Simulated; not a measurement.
# Phonons of SnS (Pnma) against volume, part 4 of 4

Wanted: Grüneisen parameters and pressure coefficients of the modes of SnS (Pnma).

DFT PBEsol+D3(BJ), scalar-relativistic, plane waves, PAW; PAW set soft_1.

So far, highest optical mode at the zone centre (no LO-TO term) (cm⁻¹): step 5 (zone-centre response at rest) 279; step 7 (occupations Gaussian, smearing width 0.02 eV, volume ratio 0.96) 284.

In doubt: the program warns that the response may not be converged on this k-mesh (step 9), which bears on the force constants and all frequencies.

## Step 9: Zone-centre modes of the member: 1.06 times the volume at rest

The zone-centre modes follow for 1.06 times the volume at rest, with the response to a field.

The input, input.yaml:

```yaml
crystal:
  lattice:
    - [11.0978764611, 0.0, 0.0]
    - [0.0, 3.9827382188, 0.0]
    - [0.0, 0.0, 4.2510011455]
  atoms:
    - { symbol: S, position: [0.8532162767, 0.25, 0.4754214495] }
    - { symbol: S, position: [0.6467837233, 0.75, 0.9754214495] }
    - { symbol: S, position: [0.3532162767, 0.25, 0.0245785505] }
    - { symbol: S, position: [0.1467837233, 0.75, 0.5245785505] }
    - { symbol: Sn, position: [0.118369068, 0.25, 0.1122445351] }
    - { symbol: Sn, position: [0.381630932, 0.75, 0.6122445351] }
    - { symbol: Sn, position: [0.618369068, 0.25, 0.3877554649] }
    - { symbol: Sn, position: [0.881630932, 0.75, 0.8877554649] }
kpoints:
  mp_grid: { grid: [4, 8, 8] }
hamiltonian:
  xc: pbesol
  dispersion: d3bj
  pseudopotentials: { kind: paw, paw: { folder: soft_1 }, xc_functional: pbe }
scf:
  occupations: { method: fixed }
output:
  eigenvalues: true
phonons:
  method: dfpt
  dielectric: true
  rigid_motions: translations
```

On the command line:

```sh
$ dft run input.yaml --threads 4 --pin off --max-ram 16384MiB --backend cpu --events-out ev --progress --plain --runs-dir out
```

Numbers of over 12 decimals in the logs are rounded to 6 here.

Log:

```text
[...]
Crystal: 8 atoms, lattice volume = 187.894 Å³
Basis set: ecut = 420 eV, 3675 PW (Γ), exchange–correlation on 160×60×60 points (8 copies of the dense FFT grid, shifted against one another)
Bands: 48, of which v1, the nominal top of the filled ones, is band 40 counted from 1 (39 counted from 0)
Symmetry: 8 space group operations
k-points: 132 of 256 (irreducible under 1 space group operation, time reversal used)
[...]
ω (cm⁻¹)  modes    IR ((D/Å)²/amu)
[...]
optical modes at Γ + LO–TO along q̂ = [0.0000, 1.0000, 0.0000]:
      ω (cm⁻¹)  modes    IR ((D/Å)²/amu)
[...]
optical modes at Γ + LO–TO along q̂ = [0.0000, 0.0000, 1.0000]:
      ω (cm⁻¹)  modes    IR ((D/Å)²/amu)
[...]
217.44      1             0.0000
        220.54      1             0.0000
        253.39      1            42.1871
        274.24      1             0.0000
[key lines of the parts left out:]
SCF converged after 10 iterations
Free energy (F): -27345.389659 eV
Fermi energy:    8.604837 eV
```

It took 2.6 min on 4 threads of AMD EPYC 9R45, shared host; peak memory 4.8 GiB; 10 min of CPU time.

This step gave:

| Property | Result |
| --- | --- |
| sum-rule residual before enforcement | 1.21e-4 eV/Å² |
| miss of the charge sum rule | 0.01918 e |
| estimated error of the dielectric tensor | 0.1932 |
| estimated error of the Born charges | 0.06641 e |
| highest optical mode at the zone centre (no LO-TO term) | 274.2 cm⁻¹ |
| lowest optical zone-centre mode | 38.64 cm⁻¹ |
| mean high-frequency dielectric constant | 18.08 |
| largest Born charge (third of the trace) | -3.871 e |
| mean static dielectric constant | 43.87 |
| top of the zone-centre spectrum with the field | 274.2 cm⁻¹ |

Without the LO-TO term. Patterns of degenerate modes are one choice out of their space. Modes at Γ, with each element's share of the kinetic energy:

| mode | frequency (cm⁻¹) | symmetry | S % | Sn % |
| --- | --- | --- | --- | --- |
| 1 | 0.0 | acoustic | 21 | 79 |
| 2 | 0.0 | acoustic | 21 | 79 |
| 3 | 0.0 | acoustic | 21 | 79 |
| 4 | 38.6 | Ag | 12 | 88 |
| 5 | 48.2 | B3g | 17 | 83 |
| 6 | 54.8 | Au | 5 | 95 |
| 7 | 64.1 | B2g | 17 | 83 |
| 8 | 65.4 | B3u | 9 | 91 |
| 9 | 66.5 | B1g | 5 | 95 |
| 10 | 79.4 | B2g | 9 | 91 |
| 11 | 91.8 | Ag | 20 | 80 |
| 12 | 95.1 | B1u | 14 | 86 |
| 13 | 140.2 | B2u | 79 | 21 |
| 14 | 160.5 | B3g | 83 | 17 |
| 15 | 173.2 | B1u | 72 | 28 |
| 16 | 180.3 | B3u | 79 | 21 |
| 17 | 187.5 | Ag | 74 | 26 |
| 18 | 188.9 | Au | 95 | 5 |
| 19 | 202.9 | B1g | 95 | 5 |
| 20 | 208.8 | B3u | 91 | 9 |
| 21 | 217.4 | B2g | 92 | 8 |
| 22 | 220.1 | B1u | 92 | 8 |
| 23 | 220.5 | Ag | 94 | 6 |
| 24 | 274.2 | B2g | 82 | 18 |

Transverse modes. Infrared lines, with heights relative to the strongest:

| position (cm⁻¹) | lines merged | relative intensity |
| --- | --- | --- |
| 39 | 1 | 0.0 |
| 48 | 1 | 0.0 |
| 55 | 1 | 0.0 |
| 64 | 1 | 0.0 |
| 65 | 1 | 0.2 |
| 66 | 1 | 0.0 |
| 79 | 1 | 0.0 |
| 92 | 1 | 0.0 |
| 95 | 1 | 5.5 |
| 140 | 1 | 100 |
| 160 | 1 | 0.0 |
| 173 | 1 | 60 |
| 180 | 1 | 80 |
| 188 | 1 | 0.0 |
| 189 | 1 | 0.0 |
| 203 | 1 | 0.0 |
| 209 | 1 | 3.9 |
| 217 | 1 | 0.0 |
| 220 | 2 | 7.1 |
| 274 | 1 | 0.0 |

Without the LO-TO term the lowest optical mode is real, 38.6 cm⁻¹, and the highest lies at 274.2 cm⁻¹.

The log warns of the k mesh: “the force constants stand on the 4×8×8 k-mesh, whose period is 6.64 times the interband length at k = (0.0000, 0.2500, 0.0000), direct gap 1.255 eV, under 14: take them and everything formed from them as unconverged”. So the frequencies of this run count as unconverged too.

## Step 10: All members side by side

The members are set side by side, also those not shown above.

Each row is one cell with its response, relaxed at fixed volume as far as symmetry leaves anything free; energies are extrapolated to zero smearing, and E0 is that at rest; the axis is the Cartesian z axis of the cell; members with a gap under 0.05 eV are left out; shape and atoms are relaxed in each cell where symmetry leaves them free. State of the crystal along the series:

| volume ratio | V (Å³/atom) | pressure (GPa) | E - E0 (meV/atom) | first cell vector (Å) | third cell vector (Å) | gap on mesh (eV) | ε∞ along the axis | ε∞ across the axis, mean | ε0 along the axis | ε0 across the axis, mean | largest Born charge in size, a third of the trace (e) | top mode with the field, highest of q along x, y and z (cm⁻¹) |
| --- | --- | --- | --- | --- | --- | --- | --- | --- | --- | --- | --- | --- |
| 0.96 | 21.27 | 2.239 | 5.914 | 10.77 | 4.024 | 0.171 | 25.07 | 29.82 | 63.51 | 87.58 | 4.649 | 284.3 |
| 0.98 | 21.71 | 1.043 | 1.408 | 10.84 | 4.067 | 0.3165 | 22.82 | 26.76 | 56.03 | 75.4 | 4.467 | 281.4 |
| 0.99 | 21.94 | 0.5036 | 0.3436 | 10.87 | 4.09 | 0.3879 | 21.86 | 25.35 | 52.82 | 70.36 | 4.382 | 280.1 |
| 1 | 22.16 | -0.003057 | 0 | 10.9 | 4.112 | 0.4507 | 21.01 | 24.09 | 50.07 | 66.05 | 4.303 | 279 |
| 1.02 | 22.6 | -0.9024 | 1.278 | 10.97 | 4.158 | 0.5625 | 19.48 | 21.87 | 45.04 | 58.39 | 4.149 | 277 |
| 1.04 | 23.04 | -1.676 | 4.872 | 11.03 | 4.204 | 0.6692 | 18.15 | 20.09 | 40.85 | 52.32 | 4.008 | 275.4 |
| 1.06 | 23.49 | -2.334 | 10.44 | 11.1 | 4.251 | 0.7722 | 16.99 | 18.63 | 37.28 | 47.16 | 3.871 | 274.2 |

Without the LO-TO term; each mode is tracked from rest by its pattern, and modes that stay within 0.3 cm⁻¹ of each other stand once; the 10 lowest of 21 levels; members with a gap under 0.05 eV are left out; shape and atoms are relaxed in each cell where symmetry leaves them free. Optical modes along the series:

| V (Å³/atom) | mode 4 Ag (cm⁻¹) | mode 5 Au (cm⁻¹) | mode 6 B3g (cm⁻¹) | mode 7 B3u (cm⁻¹) | mode 8 to B2g (cm⁻¹) | mode 9 to B1g (cm⁻¹) | mode 10 B2g (cm⁻¹) | mode 11 to Ag (cm⁻¹) | mode 12 to B1u (cm⁻¹) | mode 13 B2u (cm⁻¹) |
| --- | --- | --- | --- | --- | --- | --- | --- | --- | --- | --- |
| 21.27 | 34.08 | 50.12 | 60.1 | 58.41 | 62.95 | 73.97 | 96.01 | 107.8 | 104.5 | 117.8 |
| 21.71 | 36.13 | 51.19 | 57.48 | 59.98 | 66.76 | 72.06 | 89.96 | 104 | 102.7 | 123.3 |
| 21.94 | 36.9 | 51.7 | 56.21 | 60.73 | 68.34 | 71.18 | 87.09 | 102.2 | 101.8 | 125.9 |
| 22.16 | 37.47 | 52.17 | 54.95 | 61.43 | 69.59 | 70.34 | 84.39 | 100.5 | 100.9 | 128 |
| 22.6 | 38.29 | 53.13 | 52.6 | 62.85 | 70.89 | 68.89 | 80.02 | 97.28 | 99 | 132.6 |
| 23.04 | 38.64 | 53.99 | 50.33 | 64.15 | 68.75 | 67.62 | 78.62 | 94.41 | 97.03 | 136.6 |
| 23.49 | 38.64 | 54.78 | 48.16 | 65.4 | 64.13 | 66.54 | 79.4 | 91.84 | 95.07 | 140.2 |

From cubic fits (parabolas where under five rows exist) of ln ω and P against ln V through the rows within about 4 % of rest: γ = −d ln ω / d ln V and dω/dP = γ ω / B. Slopes at rest:

| mode | fitted frequency at rest (cm⁻¹) | Grüneisen parameter γ | dω/dP (cm⁻¹/GPa) |
| --- | --- | --- | --- |
| mode 4 Ag | 37.5 | -1.41 | -1.09 |
| mode 5 Au | 52.2 | -0.93 | -1 |
| mode 6 B3g | 55 | 2.22 | 2.51 |
| mode 7 B3u | 61.4 | -1.17 | -1.47 |
| mode 8 to B2g | 69.7 | -1.64 | -2.35 |
| mode 9 to B1g | 70.4 | 1.13 | 1.63 |
| mode 10 B2g | 84.3 | 3.08 | 5.34 |
| mode 11 to Ag | 100.5 | 1.66 | 3.44 |
| mode 12 to B1u | 100.9 | 0.92 | 1.91 |
| mode 13 B2u | 128.2 | -1.79 | -4.72 |
| mode 14 B3g | 159.8 | 0.03 | 0.11 |
| mode 15 B1u | 164.1 | -1 | -3.39 |
| mode 16 B3u | 182 | 0.49 | 1.82 |

## Step 11: Outcome

| Property | Result |
| --- | --- |
| members | 7 |
| highest optical mode at the zone centre (no LO-TO term), at rest | 279.0 cm⁻¹ |
| bulk modulus at rest | 48.6 GPa |
| mode 13 B2u, γ | -1.79 |
| mode 14 B3g, γ | 0.03 |
| mode 15 B1u, γ | -1.00 |
| mode 16 B3u, γ | 0.49 |

What this shows: The series spans -2.3 to 2.2 GPa, and the slope at rest gives a bulk modulus of 49 GPa. Among the modes in the table of slopes γ runs from -1.79 (mode 13 B2u) to 3.08 (mode 10 B2g). A negative γ means that the mode softens under pressure. ε∞ along z is 21.01 at rest, with d ln ε∞ / d ln V = -3.93. One k mesh and one cutoff serve the ground states and modes of all volumes; the field response picks its own mesh. At volume ratio 0.9, 0.92 and 0.94 the gap on the mesh is under 0.05 eV, where mesh and smearing no longer suit, so these members are left out. With the field response the log warns that the k mesh is coarse for the force constants too, so the frequencies are to be taken as unconverged. These are harmonic frequencies at zero temperature: anharmonic shifts, linewidths and thermal expansion are left out. Spin-orbit coupling is left out, which can matter for the heavy elements here. In at least one run the field response is not settled by the k meshes in reach, so its dielectric tensor, Born charges and longitudinal modes are rough. In the phonons the program holds the C6 weights of the dispersion term fixed, leaving out their change with coordination. The PAW files were made for PBE; the program adapts parts of them to the functional of the run, but their partial waves stay those of PBE, an approximation that was not tested in this session. Only the zone centre was solved, so an instability at another wavevector cannot show here.

[Logs are printed without paths, hosts, clocks, repeated set-up lines and the standing remarks that a program may print on its own settings, such as how far it seeks lower states.]

[Hosts, paths, dates, database ids (printed as entryN), source tags and the programs' standing remarks are cut or masked in the printed files.]
